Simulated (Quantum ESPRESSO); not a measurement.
# Energy-loss spectra of SrO at finite momentum, part 2 of 2

What would EELS show for SrO at finite q? The cell comes from an older database entry, whose edges can differ from later determinations, mostly by under a per cent.

Quantum ESPRESSO 7.5; DFT, PBE, plane waves with norm-conserving potentials (PseudoDojo), scalar-relativistic, Liouville-Lanczos linear response at finite momentum transfer.

So far. Step 2 (Ground state): There is a gap, 3.32 eV on this mesh (points off the mesh can give less).

The database entry behind the starting cell differs from later determinations by our own check (about 0.5 % short), so it need not match the best structure at ambient conditions.

**4. Loss function, TDDFT (continued)**

|q| = 0.30 Å⁻¹. The momentum lies along (1.00, 0.00, 0.00); sum at mesh points, not converged in k. The loss function −Im 1/ε(q,E), q = 0.30 Å⁻¹ by energy loss; read off at these points:

```
energy loss (eV)  loss function −Im 1/ε(q,E), q = 0.30 Å⁻¹
             0.0                                         0
             2.0                                   0.00291
             4.0                                   0.00721
             6.0                                    0.0187
             8.0                                     0.225
            10.0                                     0.355
            12.0                                     0.450
            14.0                                     0.564
            15.4                                     0.603
            16.0                                     0.597
            18.0                                     0.496
            20.0                                     0.379
            22.0                                     0.318
            24.0                                     0.324
            26.0                                     0.421
            28.0                                     0.699
            30.0                                      1.26
            31.5                                      1.52
            32.0                                      1.50
            34.0                                      1.16
            36.0                                     0.920
            38.0                                     0.815
            40.0                                     0.707
```

**5. Loss function, RPA**

At finite momentum transfer the loss function −Im 1/ε shows plasmons and single-particle transitions.

Input file eels.in:

```
&lr_input
  prefix = 'x'
  outdir = './tmp'
  restart = .false.
/
&lr_control
  calculator = 'lanczos'
  itermax = 300
  q1 = 0.17329
  q2 = 0.0
  q3 = 0.0
  approximation = 'RPA_with_CLFE'
  pseudo_hermitian = .true.
/
```

Input file spectrum.in:

```
&lr_input
  prefix = 'x'
  outdir = './tmp'
  eels = .true.
  itermax0 = 300
  itermax = 20000
  extrapolation = 'osc'
  epsil = 0.02205
  units = 1
  start = 0.0
  end = 40
  increment = 0.08
/
```

Run with:

```
> mpirun -n 4 turbo_eels.x -nk 4 -in eels.in
> turbo_spectrum.x -in spectrum.in
```

The log of the run:

```text
[banner, memory and clock lines left out]

     IMPORTANT: XC functional enforced from input :
     Exchange-correlation= PBE
                           (   1   4   3   4   0   0   0)
     Any further DFT definition will be discarded

     G-vector sticks info

     I. Timrov, N. Vast, R. Gebauer, and S. Baroni,
     Electron energy loss and inelastic x-ray scattering cross sections
     from time-dependent density-functional perturbation theory
     Phys. Rev. B 88, 064301 (2013); ibid. 91, 139901 (2015).

     I. Timrov, N. Vast, R. Gebauer, and S. Baroni,
[...]
Lanczos iteration:    299
     alpha(00000299)=  0.000000
     beta (00000299)= 45.574554
     gamma(00000299)= 45.574554
     z1=       1  0.000000000000000E+00  0.000000000000000E+00

     Lanczos iteration:    300
     alpha(00000300)=  0.000000
     beta (00000300)= 46.377872
     gamma(00000300)= 46.377872
     z1=       1 -0.430275634262066E-02 -0.159608644798673E-13
     End of Lanczos iterations

     Finished linear response calculation...

                                        0.00s GPU  (     150 calls)
                                        0.00s GPU  (    3750 calls)

     US routines

     EELS routines
                                        0.00s GPU  (     150 calls)
```

The job ended after 4.5 min (4 MPI ranks of Arm Neoverse V1, shared host; peak memory 0.18 GiB).

Read-outs, printed or worked out from the files:

```
f-sum rule violated by : 46.47 %
```

|q| = 0.30 Å⁻¹. The momentum lies along (1.00, 0.00, 0.00); sum at mesh points, not converged in k. Table of loss function −Im 1/ε(q,E), q = 0.30 Å⁻¹ by energy loss; read off at these points:

energy loss (eV), loss function −Im 1/ε(q,E), q = 0.30 Å⁻¹ and a bar:
```
      0.0       0.00 
      1.0       0.00 
      2.0       0.00 
      3.0       0.00 
      4.0       0.01 
      5.0       0.01 
      6.0       0.02 
      7.0       0.04 #
      8.0       0.21 #####
      9.0       0.29 #######
     10.0       0.34 ########
     11.0       0.38 #########
     12.0       0.44 ##########
     13.0       0.51 ############
     14.0       0.58 #############
     15.0       0.63 ##############
     15.7       0.64 ##############
     16.0       0.63 ##############
     17.0       0.59 #############
     18.0       0.52 ############
     19.0       0.45 ##########
     20.0       0.38 #########
     21.0       0.34 ########
     22.0       0.31 #######
     23.0       0.30 #######
     24.0       0.31 #######
     25.0       0.33 ########
     26.0       0.38 #########
     27.0       0.47 ###########
     28.0       0.61 ##############
     29.0       0.81 ###################
     30.0       1.06 ########################
     31.0       1.27 #############################
     31.8       1.32 ##############################
     32.0       1.31 ##############################
     33.0       1.21 ############################
     34.0       1.07 ########################
     35.0       0.95 ######################
     36.0       0.87 ####################
     37.0       0.82 ###################
     38.0       0.79 ##################
     39.0       0.77 ##################
     40.0       0.73 #################
```

**6. Outcome**

```json
{"centre of weight of the strongest loss peak in the window (loss function, TDDFT, q = 0.30 per Å)": "32.4 eV"}
```

At q = 0.30 Å⁻¹ the loss function has distinct maxima near 15.5 eV and 31.5 eV. Heights and fine structure depend on the k-mesh and the broadening typed, and on the length of the Lanczos chain. The window ends at 40 eV, and stronger loss can lie above it. Excitons are missing, and the PBE gap shifts the onset of loss.

[Machine, clock, banner and «Message from routine» lines are left out of the logs.]

[Logs are printed without paths, hosts, clocks, repeated set-up lines and the standing remarks that a program may print on its own settings, such as how far it seeks lower states.]

[Hosts, paths, dates, database ids (printed as entryN), source tags and the programs' standing remarks are cut or masked in the printed files.]
